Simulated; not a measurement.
# The vacancy V_N in GaN (P6_3mc) at charge −1

One charge state (−1) of a vacancy in GaN (P6_3mc), run in a cell of 72 host atoms with 1 N taken out.

Program: an electronic-structure code. Level of theory: plane-wave PAW DFT, r2SCAN and HSE06; relaxation and single points of a defect supercell at fixed charge in a uniform background. Results are calculated unless marked as measured.

Report form: the programs' logs are mostly left out.

## (1) The structure

The cell holds 71 atoms: 36 Ga and 35 N. Its edges and angles: a = 9.549 Å, b = 9.549 Å, c = 10.367 Å, α = 90.0°, β = 90.0°, γ = 120.0°. It derives from GaN (space group P6_3mc). Nearest the centre at fractional (0.556, 0.444, 0.438): Ga26 at 1.95 Å, Ga57 at 1.95 Å, Ga34 at 1.95 Å, Ga33 at 1.95 Å, N28 at 3.18 Å, N59 at 3.18 Å, N35 at 3.18 Å, N32 at 3.18 Å. The cell carries charge −1.

As a file:

```xyz
71
Lattice="9.5493 0.0000 0.0000 -4.7746 8.2699 0.0000 0.0000 0.0000 10.3672" Properties=species:S:1:pos:R:3 pbc="T T T"
Ga    1.5915    0.9189    2.5871
Ga    0.0000    1.8377    5.1789
N     1.5915    0.9189    4.5403
N     0.0000    1.8377    1.9485
Ga    1.5915    0.9189    7.7707
Ga    0.0000    1.8377   10.3625
N     1.5915    0.9189    9.7239
N     0.0000    1.8377    7.1321
Ga    0.0000    3.6755    2.5871
Ga   -1.5916    4.5944    5.1789
N     0.0000    3.6755    4.5403
N    -1.5916    4.5944    1.9485
Ga    0.0000    3.6755    7.7707
Ga   -1.5916    4.5944   10.3625
N     0.0000    3.6755    9.7239
N    -1.5916    4.5944    7.1321
Ga   -1.5916    6.4322    2.5871
Ga   -3.1831    7.3510    5.1789
N    -1.5916    6.4322    4.5403
N    -3.1831    7.3510    1.9485
Ga   -1.5916    6.4322    7.7707
Ga   -3.1831    7.3510   10.3625
N    -1.5916    6.4322    9.7239
N    -3.1831    7.3510    7.1321
Ga    4.7747    0.9189    2.5871
Ga    3.1831    1.8377    5.1789
N     4.7747    0.9189    4.5403
N     3.1831    1.8377    1.9485
Ga    4.7747    0.9189    7.7707
Ga    3.1831    1.8377   10.3625
N     4.7747    0.9189    9.7239
N     3.1831    1.8377    7.1321
Ga    3.1832    3.6755    2.5871
Ga    1.5915    4.5944    5.1789
N     1.5915    4.5944    1.9485
Ga    3.1832    3.6755    7.7707
Ga    1.5915    4.5944   10.3625
N     3.1832    3.6755    9.7239
N     1.5915    4.5944    7.1321
Ga    1.5916    6.4322    2.5871
Ga    0.0000    7.3510    5.1789
N     1.5916    6.4322    4.5403
N     0.0000    7.3510    1.9485
Ga    1.5916    6.4322    7.7707
Ga    0.0000    7.3510   10.3625
N     1.5916    6.4322    9.7239
N     0.0000    7.3510    7.1321
Ga    7.9577    0.9189    2.5871
Ga    6.3662    1.8377    5.1789
N     7.9577    0.9189    4.5403
N     6.3662    1.8377    1.9485
Ga    7.9577    0.9189    7.7707
Ga    6.3662    1.8377   10.3625
N     7.9577    0.9189    9.7239
N     6.3662    1.8377    7.1321
Ga    6.3662    3.6755    2.5871
Ga    4.7746    4.5944    5.1789
N     6.3662    3.6755    4.5403
N     4.7746    4.5944    1.9485
Ga    6.3662    3.6755    7.7707
Ga    4.7746    4.5944   10.3625
N     6.3662    3.6755    9.7239
N     4.7746    4.5944    7.1321
Ga    4.7746    6.4322    2.5871
Ga    3.1831    7.3510    5.1789
N     4.7746    6.4322    4.5403
N     3.1831    7.3510    1.9485
Ga    4.7746    6.4322    7.7707
Ga    3.1831    7.3510   10.3625
N     4.7746    6.4322    9.7239
N     3.1831    7.3510    7.1321
```

Screening for the image-charge correction: ε∞ = (5.84, 5.84, 6.02), ε0 = (10.10, 10.10, 11.18), computed on the host (DFPT, PBEsol).

The cell's shortest repeat is 9.5 Å.

## (2) Relaxing the atoms, r2SCAN

Random displacements of about 0.05 Å break the site symmetry at the start, so that the relaxation can reach a distorted minimum if there is one. Forces are taken at one point at (¼, ¼, ¼). The cell holds 1 electron more than the neutral one, with a uniform background that keeps it neutral on the whole.

qm1.relax/input.yaml reads:

```yaml
crystal:
  lattice:
    - [3.18308641, 0.0, 0.0]
    - [-1.5915432, 2.75663369, 0.0]
    - [0.0, 0.0, 5.18358056]
  atoms:
    - { symbol: Ga, position: [0.666667, 0.333333, 0.499108] }
    - { symbol: Ga, position: [0.333333, 0.666667, 0.999108] }
    - { symbol: "N", position: [0.666667, 0.333333, 0.875892] }
    - { symbol: "N", position: [0.333333, 0.666667, 0.375892] }
  supercell: [3, 3, 2]
  defects: [{ vacancy: 34 }]
total_charge: -1
basis:
  ecutwfc: 500
  xc_grid: 2
hamiltonian:
  xc: r2scan
kpoints:
  mp_grid: { grid: [1, 1, 1], shift: [0.25, 0.25, 0.25] }
scf:
  occupations: { method: fixed }
  max_iter: 60
output:
  forces: true
  charged_corrections:
    epsilon: [5.84, 5.84, 6.02]
    static_epsilon: [10.1, 10.1, 11.18]
    defect_position: [0.555556, 0.444444, 0.437946]
relax:
  f_tol: 0.02
  max_steps: 60
  random_displacement: { amplitude: 0.05, seed: 2137 }
checkpoint:
  write: "../qm1.relax.run"
  compress: false
  write_wavefunctions: true
  write_every: 100000
```

The run is started by

```
$ dft run input.yaml --threads 32 --pin off --max-ram 84787MiB --backend cuda --events-out ev --progress --plain --runs-dir out --max-vram 78GiB
```

Wall time 6.8 s (1 × NVIDIA GB200 with 32 threads of Arm Neoverse V2, shared host); peak memory 1.8 GiB.

Step by step:

| step | energy less that of the first step (eV) | largest force component (eV/Å) |
| --- | --- | --- |
| 1 | 0.0000 | 1.8194 |
| 2 | -1.9992 | 1.1479 |
| 3 | -2.6373 | 0.6150 |
| 4 | -2.8176 | 0.1437 |
| 5 | -2.8286 | 0.0861 |
| 6 | -2.8301 | 0.0174 |
| 7 | -2.8301 | 0.0174 |

The atoms that moved most (Å, from the sites as typed, ahead of the random displacement, the mean shift of all atoms taken out):

| atom | dx | dy | dz | length |
| --- | --- | --- | --- | --- |
| Ga26 | -0.019 | 0.116 | -0.271 | 0.295 |
| Ga34 | 0.265 | 0.100 | 0.057 | 0.289 |
| Ga57 | -0.253 | 0.110 | 0.074 | 0.285 |
| Ga33 | -0.024 | -0.235 | 0.134 | 0.271 |
| N28 | 0.001 | -0.162 | -0.113 | 0.197 |
| N32 | 0.001 | 0.059 | -0.132 | 0.144 |
| N11 | 0.104 | 0.062 | 0.041 | 0.128 |
| N58 | -0.100 | 0.063 | 0.040 | 0.125 |

The largest force component ends at 0.0174 eV/Å, within the tolerance of 0.02 eV/Å. The energy fell by 2.83 eV, counted from the randomly displaced start.

Neighbours of the ideal centre at the end:

| atom | distance (Å) |
| --- | --- |
| Ga26 | 1.757 |
| Ga34 | 1.810 |
| Ga33 | 1.835 |
| Ga57 | 1.837 |
| N32 | 3.034 |
| N11 | 3.076 |
| N59 | 3.081 |
| N58 | 3.088 |
| N35 | 3.101 |

## (3) Single point on the relaxed structure

The relaxed structure is kept and the sampling changed to a 2×2×2 shifted mesh. This run also reports how far each state near the gap is spread.

The sampling is now a 2×2×2 shifted mesh.

qm1.semi/input.yaml reads:

```yaml
crystal:
  checkpoint: "../qm1.relax.run"
  host: checkpoint
total_charge: -1
basis:
  ecutwfc: 500
  xc_grid: 2
hamiltonian:
  xc: r2scan
kpoints:
  mp_grid: { grid: [2, 2, 2], shift: [0.5, 0.5, 0.5] }
scf:
  occupations: { method: fixed }
  max_iter: 60
output:
  forces: true
  charged_corrections:
    epsilon: [5.84, 5.84, 6.02]
    static_epsilon: [10.1, 10.1, 11.18]
    defect_position: [0.555556, 0.444444, 0.437946]
  eigenvalues: true
  eigenstates: { localisation: true }
checkpoint:
  read: "../qm1.relax.run"
  write: "../qm1.semi.run"
  compress: false
  write_wavefunctions: false
  write_every: 100000
```

Run time: 3.1 s. Hardware: 1 × NVIDIA GB200 with 32 threads; peak memory 1.7 GiB; 25 s of CPU time.

Under r2SCAN at a 2×2×2 shifted mesh the largest force component on this structure is 0.14 eV/Å, so it isn't at rest in these settings.

States next to the filling edge at the first k-point, on the run's own zero (eigenstates.tsv). The participation number counts the atoms that a state is spread over, of 71; bands count from 0.

| spin | band | energy (eV) | occupation | participation | largest share on | share |
| --- | --- | --- | --- | --- | --- | --- |
| both | 316 | 8.760 | 2.00 | 39.6 | N38 | 0.06 |
| both | 317 | 8.818 | 2.00 | 42.5 | N43 | 0.04 |
| both | 318 | 8.931 | 2.00 | 37.4 | Ga34 | 0.06 |
| both | 319 | 8.998 | 2.00 | 48.0 | N28 | 0.03 |
| both | 320 | 9.055 | 2.00 | 45.9 | N3 | 0.04 |
| both | 321 | 11.241 | 2.00 | 11.9 | Ga57 | 0.15 |
| both | 322 | 12.819 | 0.00 | 15.4 | Ga34 | 0.16 |
| both | 323 | 12.972 | 0.00 | 15.4 | Ga26 | 0.16 |
| both | 324 | 13.461 | 0.00 | 66.6 | Ga57 | 0.03 |
| both | 325 | 14.149 | 0.00 | 62.0 | Ga14 | 0.03 |
| both | 326 | 14.258 | 0.00 | 60.7 | Ga34 | 0.04 |

Under r2SCAN at the first k-point of a 2×2×2 shifted mesh, the highest filled state is spread over 12 of 71 atoms, and the lowest empty one, 1.58 eV above it, is spread over 15 of 71 atoms.

## (4) Relaxation, HSE06

A change of functional changes the forces, most of all where a carrier localises, so the structure is relaxed again under HSE06.

The sampling is now one point at (¼, ¼, ¼).

qm1.hrelax/input.yaml reads:

```yaml
crystal:
  checkpoint: "../qm1.relax.run"
  host: checkpoint
total_charge: -1
basis:
  ecutwfc: 420
  xc_grid: 2
hamiltonian:
  xc: hse06
kpoints:
  mp_grid: { grid: [1, 1, 1], shift: [0.25, 0.25, 0.25] }
scf:
  occupations: { method: fixed }
  max_iter: 60
output:
  forces: true
  charged_corrections:
    epsilon: [5.84, 5.84, 6.02]
    static_epsilon: [10.1, 10.1, 11.18]
    defect_position: [0.555556, 0.444444, 0.437946]
relax:
  f_tol: 0.03
  max_steps: 40
  escape_saddle: false
checkpoint:
  write: "../qm1.hrelax.run"
  compress: false
  write_wavefunctions: true
  write_every: 100000
```

Run time: 13 s. Hardware: 1 × NVIDIA GB200 with 32 threads; peak memory 2.5 GiB; 61 s of CPU time.

Relaxation path:

| step | energy less that of the first step (eV) | largest force component (eV/Å) |
| --- | --- | --- |
| 1 | 0.0000 | 0.1295 |
| 2 | -0.0018 | 0.0335 |
| 3 | -0.0021 | 0.0157 |

The largest force component ends at 0.0157 eV/Å, within the tolerance of 0.03 eV/Å. The energy fell by 0.00 eV.

The atoms nearest to the centre after the run:

| atom | distance (Å) |
| --- | --- |
| Ga26 | 1.766 |
| Ga34 | 1.816 |
| Ga33 | 1.842 |
| Ga57 | 1.844 |
| N32 | 3.034 |
| N11 | 3.077 |
| N59 | 3.083 |
| N58 | 3.088 |
| N35 | 3.103 |

## (5) Single point

This run also reports how far each state near the gap is spread.

qm1.hyb/input.yaml reads:

```yaml
crystal:
  checkpoint: "../qm1.hrelax.run"
  host: checkpoint
total_charge: -1
basis:
  ecutwfc: 420
  xc_grid: 2
hamiltonian:
  xc: hse06
kpoints:
  mp_grid: { grid: [1, 1, 1], shift: [0.25, 0.25, 0.25] }
scf:
  occupations: { method: fixed }
  max_iter: 60
output:
  forces: true
  charged_corrections:
    epsilon: [5.84, 5.84, 6.02]
    static_epsilon: [10.1, 10.1, 11.18]
    defect_position: [0.555556, 0.444444, 0.437946]
  eigenvalues: true
  eigenstates: { localisation: true }
checkpoint:
  read: "../qm1.hrelax.run"
  write: "../qm1.hyb.run"
  compress: false
  write_wavefunctions: false
  write_every: 100000
```

Run time: 7.4 s. Hardware: 1 × NVIDIA GB200 with 32 threads; peak memory 2.5 GiB; 36 s of CPU time.

Under HSE06 at one point at (¼, ¼, ¼), the highest filled state is spread over 11 of 71 atoms, and the lowest empty one, 2.07 eV above it, is spread over 16 of 71 atoms.

## (6) What came out

```
charge                                                                    : −1
total moment                                                              : none, the run has no spin polarisation
energy gained in the first finished relaxation of this state as set up    : 2.83 eV, from the randomly displaced start
largest displacement from the ideal sites (HSE06)                         : 0.30 Å, counted against the far atoms
atoms nearest to the centre (HSE06)                                       : Ga 1.77, Ga 1.82, Ga 1.84, Ga 1.84, N 3.03, N 3.08, N 3.08, N 3.09, N 3.10 Å
highest filled state at the first k-point (r2SCAN, 2×2×2 shifted mesh)    : spread over 12 of 71 atoms
lowest empty state at the first k-point (r2SCAN, 2×2×2 shifted mesh)      : 1.58 eV above it, spread over 15 of 71 atoms
highest filled state at the first k-point (HSE06, one point at (¼, ¼, ¼)) : spread over 11 of 71 atoms
lowest empty state at the first k-point (HSE06, one point at (¼, ¼, ¼))   : 2.07 eV above it, spread over 16 of 71 atoms
```

What this shows: At charge −1 the cell relaxes by 2.83 eV from its start (a figure that depends in part on that start) in its first finished relaxation; after the last one (HSE06) atoms stand up to 0.30 Å from the ideal sites; at the first k-point (r2SCAN, 2×2×2 shifted mesh) the highest filled state is spread over 12 of 71 atoms and the lowest empty one lies 1.58 eV above it. The energy fell by 2.830 eV from the randomly displaced start; against the sites as typed, Ga26 ends farthest off, by 0.30 Å, once the mean shift is taken out. Under r2SCAN at a 2×2×2 shifted mesh the largest force component on this structure is 0.14 eV/Å, so it isn't at rest in these settings. Under HSE06, from the first step to the last the energy fell by 0.002 eV, and the largest move was 0.009 Å (Ga26). Limits (HSE06 results): one k-point off the zone centre stands for the whole zone.

[Logs are printed without paths, hosts, clocks, repeated set-up lines and the standing remarks that a program may print on its own settings, such as how far it seeks lower states.]

[Hosts, paths, dates, database ids (printed as entryN), source tags and the programs' standing remarks are cut or masked in the printed files.]

[A defect's name tells the site on which it was built; relaxed atoms can leave that site.]

[For some hosts the program warned that the k-mesh of the response run may be too coarse for force constants and the static dielectric constant; such warnings are not shown here.]
